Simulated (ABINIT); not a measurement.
# BN (P6_3mc): G0W0 with ABINIT, start to end, part 3 of 3

Wanted: ground state, empty states, screening and self-energy for BN (P6_3mc).

ABINIT 10.8.3; PBE and many-body steps on it, plane waves. Known limits of the many-body steps: not at the basis limit; coarse k mesh.

So far. Step 4 (Empty states on the mesh, 6×6×4 mesh, 609 bands): On this mesh the gap is 5.280 eV. Step 5 (Screening, 6×6×4 mesh, 417 bands, screening to 466.9 eV): Local fields lower ε∞ by 8 %. On a Γ-centred mesh this coarse the value itself is usually too large, while a short band sum pulls it down.

The database entry behind the starting cell has ideal inner coordinates that were not refined, so it need not match the best structure at ambient conditions.

## 6. Self-energy, 6×6×4 mesh, 417 bands, screening to 466.9 eV

The self-energy is evaluated for the states that the input lists, and the levels follow from it, in one-shot runs by the linearised quasiparticle equation.

This step: G0W0 on PBE, plane waves, norm-conserving pseudopotentials.

File run.abi:

```
acell 3*1.0 Angstrom
rprim 
  2.536000000002 -0.000000000000 0.000000000000
  -1.268000000000 2.196240423999 0.000000000000
  0.000000000000 0.000000000000 4.199000000000
ntypat 2
znucl 5 7
natom 4
typat 1 1 2 2
xred 
  0.666666666667 0.333333333333 0.000000000000
  0.333333333333 0.666666666667 0.500000000000
  0.666666666667 0.333333333333 0.375000000000
  0.333333333333 0.666666666667 0.875000000000
pp_dirpath "pseudos"
pseudos "B.upf, N.upf"
ecut 36
ngkpt 6 6 4
nshiftk 1
shiftk 0 0 0
kptopt 1
chksymbreak 0
istwfk *1
occopt 1
irdwfk 1
optdriver 4
nband 417
gwcalctyp 0
ecutsigx 36
symsigma 1
nkptgw 6
kptgw 
  0.0000000000 0.0000000000 0.0000000000
  0.3333333333 0.3333333333 0.0000000000
  0.1666666667 0.0000000000 0.0000000000
  0.5000000000 0.0000000000 0.0000000000
  0.0000000000 0.0000000000 0.5000000000
  0.5000000000 0.0000000000 0.5000000000
bdgw 
  7 10
  7 11
  7 10
  7 10
  5 10
  7 10
ecuteps 17.16
irdscr 1
ppmodel 1
indata_prefix "in"
outdata_prefix "out"
tmpdata_prefix "tmp"
```

On the command line:

```
> OMP_NUM_THREADS=1 mpirun -n 4 abinit run.abi > log
```

Numbers of over 12 decimals in the logs are rounded to 6 here.

Log:

```text
.Version 10.8.3 of ABINIT. v10.8.2 released Aug 2026.

 Symmetries : space group P6_3 m c (#186); Bravais hP (primitive hexag.)
[... echo of the input left out ...]
== DATASET  1 ==================================================================
-   mpi_nproc: 4, omp_nthreads: 1 (-1 if OMP is not activated)

--- !DatasetInfo
iteration_state: {dtset: 1, }
dimensions: {natom: 4, nkpt: 21, mband: 417, nsppol: 1, nspinor: 1, nspden: 1, mpw: 1677, }
cutoff_energies: {ecut:  36.0, pawecutdg:  -1.0, }
electrons: {nelect:   1.60000000E+01, charge:   0.00000000E+00, occopt:   1.00000000E+00, tsmear:   1.00000000E-02, }

 SIGMA: Calculation of the GW corrections

 Based on a program developped by R.W. Godby, V. Olevano, G. Onida, and L. Reining.
 Incorporated in ABINIT by V. Olevano, G.-M. Rignanese, and M. Torrent.
.Using double precision arithmetic ; gwpc =  8

[... cell and pseudopotentials left out ...]
--------------------------------------------------------------------------------

 ==== K-mesh for the wavefunctions ====
 Number of points in the irreducible wedge :    21
[... list of points left out ...]
 Together with 12 symmetry operations and time-reversal symmetry
 yields   144 points in the full Brillouin Zone.

 ==== Q-mesh for screening function ====
 Number of points in the irreducible wedge :    21
[... list of points left out ...]
 Together with 12 symmetry operations and time-reversal symmetry
 yields   144 points in the full Brillouin Zone.

 vcoul_init : cutoff-mode = AUXILIARY_FUNCTION
 q-points for optical limit:   1
     1)      0.000010    0.000020    0.000030
 setmesh: FFT mesh size selected  =    27x   27x   48
          total number of points  =        34992

 Number of electrons calculated from density =   16.0000; Expected =   16.0000
 average of density, n =  0.101379
 r_s =    1.3304
 omega_plasma =   30.7135 [eV]

 === KS Band Gaps ===
  >>>> For spin  1
   Minimum direct gap =   8.4515 [eV], located at k-point      :   0.1667  0.0000  0.0000
   Fundamental gap    =   5.2801 [eV], Top of valence bands at :   0.0000  0.0000  0.0000
                                       Bottom of conduction at :   0.3333  0.3333  0.0000
 SIGMA fundamental parameters:
 PLASMON POLE MODEL  1
 number of plane-waves for SigmaX                 1677
 number of plane-waves for SigmaC and W            549
 number of plane-waves for wavefunctions          1677
 number of bands                                   417
 number of independent spin polarizations            1
 number of spinorial components                      1
 number of k-points in IBZ                          21
 number of q-points in IBZ                          21
 number of symmetry operations                      12
 number of k-points in BZ                          144
 number of q-points in BZ                          144
 number of frequencies for dSigma/dE                 9
 frequency step for dSigma/dE [eV]                0.25
 number of omega for Sigma on real axis              0
 max omega for Sigma on real axis  [eV]           0.00
 zcut for avoiding poles [eV]                     0.10

 EPSILON^-1 parameters (SCR file):
 dimension of the eps^-1 matrix on file            549
 dimension of the eps^-1 matrix used               549
 number of plane-waves for wavefunctions          1677
 number of bands                                   417
 number of q-points in IBZ                          21
 number of frequencies                               2
 number of real frequencies                          1
 number of imag frequencies                          1

 matrix elements of self-energy operator (all in [eV])

 Perturbative Calculation

--- !SelfEnergy_ee
iteration_state: {dtset: 1, }
kpoint     : [   0.000,    0.000,    0.000, ]
spin       : 1
KS_gap     :    8.505
QP_gap     :   10.602
Delta_QP_KS:    2.097
data: !SigmaeeData |
     Band     E0 <VxcDFT>   SigX SigC(E0)      Z dSigC/dE  Sig(E)    E-E0       E
        7   8.503 -18.687 -22.262   2.280   0.825  -0.212 -19.756  -1.069   7.434
        8   8.503 -18.687 -22.262   2.280   0.825  -0.212 -19.756  -1.069   7.434
        9  17.008 -13.569  -6.969  -5.381   0.844  -0.185 -12.541   1.028  18.036
       10  17.008 -13.569  -6.969  -5.381   0.844  -0.185 -12.541   1.028  18.036

--- !SelfEnergy_ee
iteration_state: {dtset: 1, }
kpoint     : [   0.333,    0.333,    0.000, ]
spin       : 1
KS_gap     :   10.725
QP_gap     :   12.902
Delta_QP_KS:    2.177
data: !SigmaeeData |
     Band     E0 <VxcDFT>   SigX SigC(E0)      Z dSigC/dE  Sig(E)    E-E0       E
        7   3.059 -16.186 -21.473   3.351   0.816  -0.225 -17.766  -1.581   1.478
        8   3.059 -16.186 -21.473   3.351   0.816  -0.225 -17.766  -1.581   1.478
        9  13.783 -11.879  -6.594  -4.589   0.858  -0.165 -11.282   0.596  14.380
       10  22.093 -15.835  -7.555  -6.679   0.815  -0.227 -14.529   1.306  23.399
       11  22.093 -15.836  -7.555  -6.679   0.815  -0.227 -14.529   1.306  23.400

--- !SelfEnergy_ee
iteration_state: {dtset: 1, }
kpoint     : [   0.167,    0.000,    0.000, ]
spin       : 1
KS_gap     :    8.451
QP_gap     :   10.381
Delta_QP_KS:    1.930
data: !SigmaeeData |
     Band     E0 <VxcDFT>   SigX SigC(E0)      Z dSigC/dE  Sig(E)    E-E0       E
        7   7.653 -18.087 -21.755   2.296   0.826  -0.211 -19.220  -1.133   6.520
[...]
--- !SelfEnergy_ee
iteration_state: {dtset: 1, }
kpoint     : [   0.500,    0.000,    0.000, ]
spin       : 1
KS_gap     :    9.005
QP_gap     :   10.855
Delta_QP_KS:    1.849
data: !SigmaeeData |
     Band     E0 <VxcDFT>   SigX SigC(E0)      Z dSigC/dE  Sig(E)    E-E0       E
[...]
--- !SelfEnergy_ee
iteration_state: {dtset: 1, }
kpoint     : [   0.000,    0.000,    0.500, ]
spin       : 1
KS_gap     :   10.859
QP_gap     :   12.892
Delta_QP_KS:    2.034
data: !SigmaeeData |
     Band     E0 <VxcDFT>   SigX SigC(E0)      Z dSigC/dE  Sig(E)    E-E0       E
[...]
10  18.181 -14.484  -7.846  -5.629   0.836  -0.196 -13.640   0.844  19.025

--- !SelfEnergy_ee
iteration_state: {dtset: 1, }
kpoint     : [   0.500,    0.000,    0.500, ]
spin       : 1
KS_gap     :   10.305
QP_gap     :   12.345
Delta_QP_KS:    2.040
data: !SigmaeeData |
     Band     E0 <VxcDFT>   SigX SigC(E0)      Z dSigC/dE  Sig(E)    E-E0       E
        7   4.912 -17.140 -21.841   2.986   0.820  -0.220 -18.546  -1.406   3.506
        8   4.912 -17.140 -21.841   2.986   0.820  -0.220 -18.546  -1.406   3.506
        9  15.218 -13.150  -7.406  -4.997   0.848  -0.179 -12.517   0.633  15.851
       10  15.218 -13.150  -7.406  -4.997   0.848  -0.179 -12.517   0.633  15.851

== END DATASET(S) ==============================================================
================================================================================

 -outvars: echo values of variables after computation  --------
           etotal      0.0000000000E+00
            nband         417
             nkpt          21
          spgroup         186
 [... the other variables as echoed above ...]

 Calculation completed.
```

Run time: 22 min. Hardware: 4 MPI ranks of Arm Neoverse V1, shared host; peak memory 3.9 GiB.

Numbers from this step:

```
G0W0 gap on the mesh                         : 6.946 eV
starting gap on the mesh                     : 5.280 eV
k of the valence top                         : 0, 0, 0
k of the conduction bottom                   : 0.3333, 0.3333, 0
Z at the valence top                         : 0.825
Z at the conduction bottom                   : 0.858
least direct G0W0 gap on the computed points : 10.38 eV
```

The gap on the mesh goes from 5.28 eV to 6.95 eV, a correction of +1.67 eV.

Limits: finite bands, cutoff and mesh; coarse k mesh. v1 is the top filled band, c1 the lowest empty one. Levels before and after the correction, in eV, zero at the valence-band top of each column:

```csv
,conduction bottom,valence top
Kohn-Sham,5.28,0.00
G0W0,6.95,0.00
```

```csv
,level,energy (eV)
Kohn-Sham,Γ v2-v1,0.000
Kohn-Sham,Γ c1-c2,8.505
Kohn-Sham,(0.333 0.333 0) v2-v1,-5.445
Kohn-Sham,(0.333 0.333 0) c1,5.280
Kohn-Sham,(0.333 0.333 0) c2-c3,13.590
G0W0,Γ v2-v1,0.000
G0W0,Γ c1-c2,10.602
G0W0,(0.333 0.333 0) v2-v1,-5.956
G0W0,(0.333 0.333 0) c1,6.946
G0W0,(0.333 0.333 0) c2-c3,15.965
```

## 7. Where the time went

Times are wall times on 4 MPI ranks of Arm Neoverse V1, shared host, good to a factor of about two.

```csv
step,time,share,memory (GiB)
ground state,10 s,0 %,0.26
bands along the symmetry lines,8.7 s,0 %,0.26
empty states on the mesh,31 s,1 %,0.86
screening,19 min,45 %,2.9
self-energy,22 min,53 %,3.9
```

## 8. What came out

```yaml
pbe_gap: 5.28 eV, indirect
g0w0_gap_on_the_mesh: 6.95 eV
gw_settings: 6×6×4 mesh, 417 bands, screening to 466.9 eV, Godby-Needs plasmon pole
known_limits: not at the basis limit; coarse k mesh
```

What this shows: G0W0 moves the gap on the mesh from 5.28 eV to 6.95 eV (+1.67 eV), with Z of 0.82 and 0.86 at the edges. Local fields lower the RPA ε∞ on this mesh from 4.69 to 4.34; a Γ-centred mesh this coarse tends to raise both, most where the direct gap is narrow, while a short band sum lowers them. Bands and cutoff are finite, so the gap is not at the basis limit. The miss can reach some tenths of an eV and take either sign; the mesh is an error of its own. The 6×6×4 mesh is coarse for this cell, which bears on the long-range parts of exchange and screening.

[Paths, hosts, dates, memory and timing lines, banners, echoed tables and standing remarks are left out of the program output.]

[Logs are printed without paths, hosts, clocks, repeated set-up lines and the standing remarks that a program may print on its own settings, such as how far it seeks lower states.]

[Runs of the session that timed out or met a known fault of the program may be left out.]

[Hosts, paths, dates, database ids (printed as entryN), source tags and the programs' standing remarks are cut or masked in the printed files.]

[G0W0 gaps are taken among the corrected bands and points alone; a level outside them can change the order at an edge.]

[Where the unnamed code stands beside ABINIT at settings called matched, ABINIT's density can come from a denser mesh and the files from another edition; pairs whose starting gaps differed by over 0.03 eV were left out, so agreement reads better than it is.]
